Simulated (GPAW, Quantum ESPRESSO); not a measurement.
# O K ELNES/XANES of Bi2TeO2 (C2) from DFT

Aim: the O K edge of Bi2TeO2 (C2) by two routes, a Lanczos recursion (XSpectra) and a sum over empty bands (GPAW), to see which features are robust.

Program: Quantum ESPRESSO 7.5. Level of theory: core-hole supercells, plane-wave PAW LDA, without spin-orbit coupling (first program; GPAW 26.7.0 follows as the second). Results are calculated unless marked as measured.

## 1. Set-up

Symmetry: Fmm2, No. 42, orthorhombic system. Conventional cell: a = 5.641 Å, b = 12.746 Å, c = 5.641 Å, α = 90.00°, β = 90.00°, γ = 90.00°. Bi has 4 O at 2.34 Å and 4 Te at 3.42 to 3.45 Å nearest. Nearest to Te lie 8 Bi at 3.42 to 3.45 Å. Nearest to O lie 4 Bi at 2.34 Å. Farther neighbours and most contacts between anions are not listed. That group holds within 0.01 Å; judged at 0.001 Å it is C2 (No. 5).

## 2. Ground state of the crystal (Quantum ESPRESSO)

The ground state comes first: it tells whether the system has a gap, which decides how the excited electron is treated.

The PAW data sets are made with ld1.x, with reconstruction data.

Contents of scf.in:

```
&control
   calculation='scf', prefix='x', pseudo_dir='../pp', outdir='tmp', tprnfor=.true.
/
&system
   ibrav=0, nat=5, ntyp=4, nbnd=29
   ecutwfc=50, ecutrho=510
   occupations='smearing', smearing='mv', degauss=0.015
/
&electrons
   conv_thr=5.0e-08, electron_maxstep=120
   mixing_beta=0.5
/
ATOMIC_SPECIES
Bi 1.0 Bi.lda-dn-kjpaw.UPF
Te 1.0 Te.lda-n-kjpaw.UPF
O3 1.0 O.lda-n-kjpaw.UPF
O 1.0 O.lda-n-kjpaw.UPF
CELL_PARAMETERS angstrom
  2.82056338 -2.82048611 0.00000000
  2.82056338 2.82048611 0.00000000
  -2.81149471 0.00000000 6.37278974
ATOMIC_POSITIONS crystal
Bi   0.34474649 0.34671675 0.69213103
Bi   0.65328325 0.65525351 0.30786897
Te   0.99558864 0.00441136 0.00000000
O3   0.24803162 0.75196838 0.50000000
O    0.74818802 0.25181198 0.50000000
K_POINTS automatic
7 7 4 0 0 0
```

Started as:

```
$ OMP_NUM_THREADS=1 mpirun --oversubscribe --bind-to none -np 4 pw.x -nk 4 -in scf.in > scf.out
```

Output:

```text
     [... banner and references ...]
using ibrav=0 with symmetry is DISCOURAGED, use correct ibrav instead

     G-vector sticks info
     --------------------

     Using Slab Decomposition

     bravais-lattice index     =            0
     lattice parameter (alat)  =       7.5378  a.u.
     unit-cell volume          =     684.2519 (a.u.)^3
     number of atoms/cell      =            5
     number of atomic types    =            4
     number of electrons       =        48.00
     number of Kohn-Sham states=           29
     kinetic-energy cutoff     =      50.0000  Ry
     charge density cutoff     =     510.0000  Ry
     scf convergence threshold =      5.0E-08
     mixing beta               =       0.5000
     number of iterations used =            8  plain     mixing
     Exchange-correlation= SLA  PZ   NOGX NOGC
                           (   1   1   0   0   0   0   0)

     celldm(1)=   7.537786  celldm(2)=   0.000000  celldm(3)=   0.000000
     celldm(4)=   0.000000  celldm(5)=   0.000000  celldm(6)=   0.000000

     crystal axes: (cart. coord. in units of alat)
               a(1) = (   0.707116  -0.707097   0.000000 )
               a(2) = (   0.707116   0.707097   0.000000 )
               a(3) = (  -0.704843   0.000000   1.597661 )

     reciprocal axes: (cart. coord. in units 2 pi/alat)
               b(1) = (  0.707097 -0.707116  0.311951 )
               b(2) = (  0.707097  0.707116  0.311951 )
               b(3) = ( -0.000000  0.000000  0.625915 )

     PseudoPot. #1 for Bi:     Pseudo is Projector augmented-wave + core cor, Zval = 15.0

     PseudoPot. #2 for Te:     Pseudo is Projector augmented-wave + core cor, Zval =  6.0

     ../pp/O.lda-n-kjpaw.UPF
     Pseudo is Projector augmented-wave + core cor, Zval =  6.0
     Shape of augmentation charge: PSQ
     Using radial grid of 1095 points,  4 beta functions with:
                l(1) =   0
                l(2) =   0
                l(3) =   1
                l(4) =   1
     Q(r) pseudized with 0 coefficients

     ../pp/O.lda-n-kjpaw.UPF
     Pseudo is Projector augmented-wave + core cor, Zval =  6.0
     Shape of augmentation charge: PSQ
     Using radial grid of 1095 points,  4 beta functions with:
                l(1) =   0
                l(2) =   0
                l(3) =   1
                l(4) =   1
     Q(r) pseudized with 0 coefficients

     atomic species   valence    mass     pseudopotential
     Bi               15.00     1.00000     Bi( 1.00)
     Te                6.00     1.00000     Te( 1.00)
     O3                6.00     1.00000     O ( 1.00)
     O                 6.00     1.00000     O ( 1.00)

      2 Sym. Ops. (no inversion) found

   Cartesian axes

     site n.     atom                  positions (alat units)
         1        Bi     tau(   1) = (   0.0011014   0.0013932   1.1057909  )
         2        Bi     tau(   2) = (   0.7082886   0.0013932   0.4918703  )
         3        Te     tau(   3) = (   0.7071165  -0.7008586   0.0000000  )
         4        O3     tau(   4) = (   0.3546950   0.3563322   0.7988306  )
         5        O      tau(   5) = (   0.3546950  -0.3509861   0.7988306  )

     number of k points=    60  Marzari-Vanderbilt smearing, width (Ry)=  0.0150
                       cart. coord. in units 2pi/alat
        k(    1) = (   0.0000000   0.0000000   0.0000000), wk =   0.0102041
        k(    2) = (   0.0000000   0.0000000   0.1564787), wk =   0.0204082
        k(    3) = (   0.0000000   0.0000000  -0.3129575), wk =   0.0102041
        k(    4) = (   0.1010139   0.1010166   0.0445645), wk =   0.0408163
        k(    5) = (   0.1010139   0.1010166   0.2010432), wk =   0.0408163
[...]
k(   58) = (  -0.0000000  -0.6060998  -0.0000000), wk =   0.0204082
        k(   59) = (  -0.0000000  -0.6060998   0.1564787), wk =   0.0408163
        k(   60) = (  -0.0000000  -0.6060998  -0.3129575), wk =   0.0204082

[...]
-13.3186 -13.1445 -13.1439 -13.1368 -13.1231 -13.0990 -13.0859 -13.0760
   -13.0754 -13.0554  -9.5146  -7.1051  -2.2317  -0.3463   1.8721   4.0536
[...]
10.3957  12.7785  12.8839  12.8849  14.8221

          k = 0.0000 0.0000-0.3130 (  4082 PWs)   bands (ev):

[...]
10.6164  12.1050  12.2101  12.2110  14.6647

          k = 0.1010 0.1010 0.0446 (  4089 PWs)   bands (ev):

[...]
11.1757  12.5076  13.7295  13.7840  14.4047

          k = 0.1010 0.1010 0.2010 (  4088 PWs)   bands (ev):

[...]
11.4196  11.6225  12.7131  13.8185  14.7573

          k = 0.1010 0.1010-0.2684 (  4088 PWs)   bands (ev):

[...]
k = 0.1010 0.1010-0.1119 (  4086 PWs)   bands (ev):

[...]
k = 0.2020 0.2020 0.0891 (  4100 PWs)   bands (ev):

[...]
k = 0.2020 0.2020-0.2238 (  4104 PWs)   bands (ev):

[...]
k = 0.2020 0.2020-0.0673 (  4095 PWs)   bands (ev):

[...]
k =-0.2020-0.4041-0.0891 (  4085 PWs)   bands (ev):

[...]
k =-0.2020-0.4041 0.0673 (  4085 PWs)   bands (ev):

[...]
k =-0.2020-0.4041-0.4021 (  4074 PWs)   bands (ev):

[...]
k =-0.2020-0.4041-0.2456 (  4072 PWs)   bands (ev):

[...]
k =-0.1010-0.3030-0.0446 (  4087 PWs)   bands (ev):

[...]
k =-0.1010-0.3030 0.1119 (  4084 PWs)   bands (ev):

[...]
k =-0.1010-0.3030-0.3575 (  4100 PWs)   bands (ev):

[...]
k =-0.0000-0.2020 0.1565 (  4090 PWs)   bands (ev):

[...]
k = 0.4041 0.0000-0.1347 (  4081 PWs)   bands (ev):

[...]
k = 0.5051 0.1010-0.0901 (  4082 PWs)   bands (ev):

[...]
k =-0.1010-0.5051 0.1119 (  4086 PWs)   bands (ev):

[...]
k =-0.0000-0.4041 0.0000 (  4090 PWs)   bands (ev):

[...]
k =-0.0000-0.4041 0.1565 (  4086 PWs)   bands (ev):

[...]
k =-0.0000-0.4041-0.3130 (  4072 PWs)   bands (ev):

[...]
k = 0.6061 0.0000 0.2674 (  4060 PWs)   bands (ev):

[...]
k = 0.6061 0.0000 0.4239 (  4061 PWs)   bands (ev):

[...]
k = 0.6061 0.0000-0.0456 (  4067 PWs)   bands (ev):

[...]
k = 0.6061 0.0000 0.1109 (  4064 PWs)   bands (ev):

[...]
k =-0.0000-0.6061-0.0000 (  4080 PWs)   bands (ev):

[...]
10.3854  12.0227  12.9504  13.4152  14.8722

          k =-0.0000-0.6061 0.1565 (  4061 PWs)   bands (ev):

[...]
11.2662  11.3199  12.5527  14.6216  14.7517

          k =-0.0000-0.6061-0.3130 (  4056 PWs)   bands (ev):

   -13.3022 -13.2886 -13.1190 -13.1068 -13.0867 -13.0741 -13.0722 -13.0705
   -13.0697 -13.0650  -7.9906  -7.8545  -1.5465  -1.2366   0.2539   4.1449
     4.8140   5.5092   5.8327   6.4525   7.5658   7.6292   7.8691   8.5264
    10.8318  12.3948  12.7624  13.3701  14.8513

     the Fermi energy is    10.3541 ev

!    total energy              =   -2199.95146073 Ry
     total all-electron energy =    -99955.171928 Ry
     estimated scf accuracy    <          4.6E-09 Ry
     smearing contrib. (-TS)   =      -0.00008899 Ry
     internal energy E=F+TS    =   -2199.95137174 Ry

     The total energy is F=E-TS. E is the sum of the following terms:
     one-electron contribution =    -147.38728576 Ry
     hartree contribution      =     110.00533975 Ry
     xc contribution           =     -95.56328183 Ry
     ewald contribution        =    -257.69004019 Ry
     one-center paw contrib.   =   -1809.31610371 Ry

     convergence has been achieved in  12 iterations

     Forces acting on atoms (cartesian axes, Ry/au):

     atom    1 type  1   force =    -0.00002935    0.00003403   -0.00087178
     atom    2 type  1   force =     0.00002935    0.00003403    0.00087178
     atom    3 type  2   force =     0.00000000   -0.00062519   -0.00000000
     atom    4 type  3   force =     0.00000000    0.00027184   -0.00000000
     atom    5 type  4   force =    -0.00000000    0.00028529   -0.00000000

     Total force =     0.001439     Total SCF correction =     0.000126

     XML data file, charge density, pseudopotentials, collected wavefunctions

=------------------------------------------------------------------------------=
   JOB DONE.
=------------------------------------------------------------------------------=
```

Elapsed: 36 s, on 4 MPI ranks of Arm Neoverse V2, shared host; peak memory 0.25 GiB.

Absorbing atoms carry a label of their own (element plus a letter or digit), as the spectrum program needs them as separate species.

The mesh shows no gap, so the system is treated as a metal and the core electron is put at the Fermi level (neutral cell).

## 3. Spectrum without a core hole, O atom 4 (Quantum ESPRESSO)

Without a hole the spectrum is the empty density of states of the right symmetry on the absorber, weighted by matrix elements. It needs only the small cell and serves as the baseline.

The absorber has 4 Bi at 2.34 Å (tetrahedral, site symmetry 2).

Contents of xspectra.in:

```
&input_xspectra
   calculation='xanes_dipole', edge='K'
   prefix='x', outdir='tmp', xiabs=3, xe0=10.3541
   xonly_plot=.false., x_save_file='xanes.sav'
   xniter=3000, xcheck_conv=20, xerror=0.005
   xcoordcrys=.false., xepsilon(1)=1, xepsilon(2)=0, xepsilon(3)=0
/
&plot
   xnepoint=413, xemin=-10, xemax=45, terminator=.true., cut_occ_states=.true.
   xgamma=0.4
/
&pseudos
   filecore='../O.wfc'
/
&cut_occ
   cut_desmooth=0.1, cut_stepl=0.05, cut_stepu=0.05, cut_ierror=1e-5
/
8 8 5 0 0 0
```

Started as:

```
$ OMP_NUM_THREADS=1 mpirun --oversubscribe --bind-to none -np 4 xspectra.x -nk 4 -in xspectra.in > xspectra.out
```

Output:

```text
     [... banner and references ...]
Reading input_file

     calculation: xanes_dipole

     xepsilon  [cartesian coordinates]:   1.000000   0.000000   0.000000

     xonly_plot: FALSE
        => complete calculation: Lanczos + spectrum plot

     filecore (core-wavefunction file): ../O.wfc

     main plot parameters:
        cut_occ_states: TRUE
        gamma_mode:  constant
        -> using xgamma [eV]:  0.40
        xemin [eV]: -10.00
        xemax [eV]:  45.00
        xnepoint:  413
        xe0 [eV]:  10.354100 (energy zero read in input file)

[...]
Results of STEP 1 successfully written in x_save_file
     x_save_file name:
     ->  xanes.sav
     x_save_file version:  2

     ... End STEP 1 ...

     ... Begin STEP 2 ...

     The spectrum is calculated using the following parameters:
        xe0 [eV]:   10.3541
        the occupied states are elimintate from the spectrum
        xemin [eV]: -10.00
        xemax [eV]:  45.00
        xnepoint:  413
        constant broadening parameter [eV]:    0.400
        Core level energy [eV]:  -543.1
         (from electron binding energy of neutral atoms in X-ray data booklet)

     Cross-section successfully written in xanes.dat

     ... End STEP 2 ...

                                END JOB XSpectra
```

The job ended after 3.8 min (4 MPI ranks; peak memory 0.2 GiB; 15 min of CPU time).

The O K spectrum, O atom 4, no core hole (energy from the energy zero of the input (xe0, at the border of filled and empty states); intensity scaled to a mean of 1 over the first 20 eV; the points at xe0, where the cut of filled states can leave a spike, are interpolated; polarised curves are means over the symmetry-equivalent atoms):

```csv
E (eV),isotropic,ε ∥ x,ε ∥ z
-2.0,0.06,0.07,0.06
-1.5,0.08,0.08,0.08
-1.0,0.10,0.11,0.10
-0.5,0.15,0.15,0.14
0.0,0.25,0.26,0.23
0.5,0.43,0.46,0.37
1.0,0.79,0.83,0.70
1.5,1.38,1.44,1.26
2.0,1.99,1.92,2.16
2.5,2.25,2.21,2.34
3.0,2.30,2.32,2.25
3.5,2.38,2.48,2.17
4.0,2.51,2.61,2.31
4.5,2.32,2.38,2.22
5.0,1.55,1.44,1.78
5.5,0.90,0.74,1.22
6.0,0.64,0.53,0.84
6.5,0.53,0.51,0.57
7.0,0.44,0.45,0.42
7.5,0.40,0.41,0.39
8.0,0.61,0.64,0.54
8.5,0.73,0.79,0.64
9.0,0.79,0.83,0.70
9.5,0.89,0.93,0.79
10.0,0.96,1.06,0.77
10.5,0.86,0.89,0.80
11.0,0.74,0.75,0.70
11.5,0.72,0.76,0.65
12.0,0.67,0.73,0.56
12.5,0.59,0.64,0.48
13.0,0.52,0.57,0.42
13.5,0.54,0.61,0.40
14.0,0.69,0.80,0.47
14.5,1.08,1.28,0.67
15.0,1.27,1.47,0.88
15.5,1.24,1.29,1.15
16.0,1.08,1.02,1.20
16.5,0.89,0.79,1.09
17.0,0.73,0.66,0.89
17.5,0.69,0.59,0.88
18.0,0.68,0.60,0.84
18.5,0.63,0.60,0.70
19.0,0.60,0.57,0.64
19.5,0.62,0.58,0.70
20.0,0.57,0.55,0.60
20.5,0.54,0.53,0.57
21.0,0.54,0.50,0.61
21.5,0.57,0.51,0.69
22.0,0.56,0.48,0.73
22.5,0.60,0.47,0.86
23.0,0.65,0.50,0.94
23.5,0.63,0.51,0.89
24.0,0.67,0.55,0.92
24.5,0.79,0.66,1.05
25.0,0.85,0.71,1.13
25.5,0.86,0.74,1.08
26.0,0.91,0.84,1.05
26.5,0.86,0.84,0.90
27.0,0.82,0.85,0.77
27.5,0.78,0.85,0.63
28.0,0.85,1.01,0.53
28.5,0.86,1.07,0.43
29.0,0.81,1.01,0.42
29.5,0.81,0.97,0.49
30.0,0.84,0.95,0.61
30.5,0.87,0.99,0.65
31.0,0.82,0.91,0.62
31.5,0.69,0.74,0.59
32.0,0.60,0.63,0.53
```

Main maxima below 24 eV (height): 4.2 eV (2.51), 9.9 eV (0.97) and 15.0 eV (1.27). A K edge sees empty p states on the absorber.

## 4. Another broadening

The final state's lifetime shortens with energy, so measured features broaden above the edge; the saved Lanczos coefficients are redrawn with a width that grows.

Contents of xspectra_plot.in:

```
&input_xspectra
   calculation='xanes_dipole', edge='K'
   prefix='x', outdir='tmp', xiabs=3, xe0=10.3541
   xonly_plot=.true., x_save_file='xanes.sav'
   xniter=3000, xcheck_conv=20, xerror=0.005
   xcoordcrys=.false., xepsilon(1)=1, xepsilon(2)=0, xepsilon(3)=0
/
&plot
   xnepoint=413, xemin=-10, xemax=45, terminator=.true., cut_occ_states=.true.
   gamma_mode='variable', gamma_energy(1)=4, gamma_energy(2)=25, gamma_value(1)=0.3, gamma_value(2)=2.5
/
&pseudos
   filecore='../O.wfc'
/
&cut_occ
   cut_desmooth=0.1, cut_stepl=0.05, cut_stepu=0.05, cut_ierror=1e-5
/
8 8 5 0 0 0
```

Started as:

```
$ OMP_NUM_THREADS=1 xspectra.x -in xspectra_plot.in > xspectra_plot.out
```

Output:

```text
     [... banner and references ...]
Reading input_file
     -------------------------------------------------------------------------

     calculation: xanes_dipole

     xonly_plot: TRUE
        => only the spectrum plot

     main plot parameters:
        cut_occ_states: TRUE
        gamma_mode:  variable
        -> first, constant up to point ( 4.00, 0.30) [eV]
        -> then, linear up to point (25.00, 2.50) [eV]
        -> finally, constant up to xemax
        xemin [eV]: -10.00
        xemax [eV]:  45.00
        xnepoint:  413
[...]
xemin [eV]: -10.00
        xemax [eV]:  45.00
        xnepoint:  413
        energy-dependent broadening parameter:
         -> first, constant up to point ( 4.00, 0.30) [eV]
         -> then, linear up to point (25.00, 2.50) [eV]
         -> finally, constant up to xemax
        Core level energy [eV]:  -543.1
         (from electron binding energy of neutral atoms in X-ray data booklet)

     Cross-section successfully written in xanes.dat

     -------------------------------------------------------------------------
                                END JOB XSpectra
     -------------------------------------------------------------------------
[key lines of the parts left out:]
Fermi level [eV]:  10.7166
```

It took 11 s on 1 MPI rank; peak memory 0.05 GiB.

With a Lorentzian half width 0.3 eV up to 4 eV, rising linearly to 2.5 eV at 25 eV, the maxima are 4.0 eV (2.64), 9.9 eV (0.84) and 15.2 eV (0.91).

## 5. Supercell without a hole, the energy reference (Quantum ESPRESSO)

The photon energy needs a difference of total energies, so the cell and mesh of the coming hole run are first run without a hole.

Contents of scf.in:

```
&control
   calculation='scf', prefix='x', pseudo_dir='../pp', outdir='tmp', tprnfor=.true.
/
&system
   ibrav=0, nat=10, ntyp=3, nbnd=59
   ecutwfc=50, ecutrho=510
   occupations='smearing', smearing='mv', degauss=0.015
/
&electrons
   conv_thr=1.0e-07, electron_maxstep=120
   mixing_beta=0.5
/
ATOMIC_SPECIES
Bi 1.0 Bi.lda-dn-kjpaw.UPF
Te 1.0 Te.lda-n-kjpaw.UPF
O 1.0 O.lda-n-kjpaw.UPF
CELL_PARAMETERS angstrom
  0.00000000 5.64097222 0.00000000
  -5.64112676 0.00000000 0.00000000
  0.00906866 -2.82048611 6.37278974
ATOMIC_POSITIONS crystal
Bi   0.34705064 0.00033390 0.69213103
Bi   0.84705065 0.50033390 0.69213103
Bi   0.15491962 0.49966610 0.30786897
Bi   0.65491961 0.99966610 0.30786897
Te   0.50441136 0.50000000 0.00000000
Te   0.00441136 0.00000000 0.00000000
O    0.50196838 0.75000000 0.50000000
O    0.00196839 0.25000000 0.50000000
O    0.00181198 0.75000000 0.50000000
O    0.50181198 0.25000000 0.50000000
K_POINTS automatic
5 5 5 0 0 0
```

Started as:

```
$ OMP_NUM_THREADS=1 mpirun --oversubscribe --bind-to none -np 4 pw.x -nk 4 -in scf.in > scf.out
```

Output:

```text
     [... banner and references ...]
[banner, memory and clock lines left out]
Found identity + ( -0.5000 -0.5000  0.0000) symmetry
     This is a supercell, fractional translations are disabled
     using ibrav=0 with symmetry is DISCOURAGED, use correct ibrav instead

     G-vector sticks info

     bravais-lattice index     =            0
     lattice parameter (alat)  =      10.6599  a.u.
     unit-cell volume          =    1368.5038 (a.u.)^3
[...]
atom    1 type  1   force =    -0.00003261    0.00005608   -0.00099031
     atom    2 type  1   force =    -0.00003398    0.00006093   -0.00098678
     atom    3 type  1   force =     0.00003398    0.00006093    0.00098678
[...]
atom    9 type  3   force =     0.00000455    0.00028644   -0.00000051
     atom   10 type  3   force =    -0.00000455    0.00028644    0.00000051

     Total force =     0.002268     Total SCF correction =     0.000160

     XML data file, charge density, pseudopotentials, collected wavefunctions
[key lines of the parts left out:]
!    total energy              =   -4399.90381008 Ry
the Fermi energy is    10.2835 ev
convergence has been achieved in  12 iterations
```

It took 1.9 min on 4 MPI ranks; peak memory 0.45 GiB; 7.4 min of CPU time.

Reference energy: -2719918.803 eV with the cores included.

(Continued in part 2 of 4.)

[Banner, clock and machine lines of the logs are left out without a mark of their own.]

[Logs are printed without paths, hosts, clocks, repeated set-up lines and the standing remarks that a program may print on its own settings, such as how far it seeks lower states.]

[Hosts, paths, dates, database ids (printed as entryN), source tags and the programs' standing remarks are cut or masked in the printed files.]

[Lists of maxima count a maximum above −3 eV only where it reaches 4 % of the highest in the window and stands out from its surroundings by 2 % of it (1.5 % where it reaches 55 %); shoulders and weaker maxima are passed over, and of the rest the first, up to two pre-edge ones and the few strongest are named.]
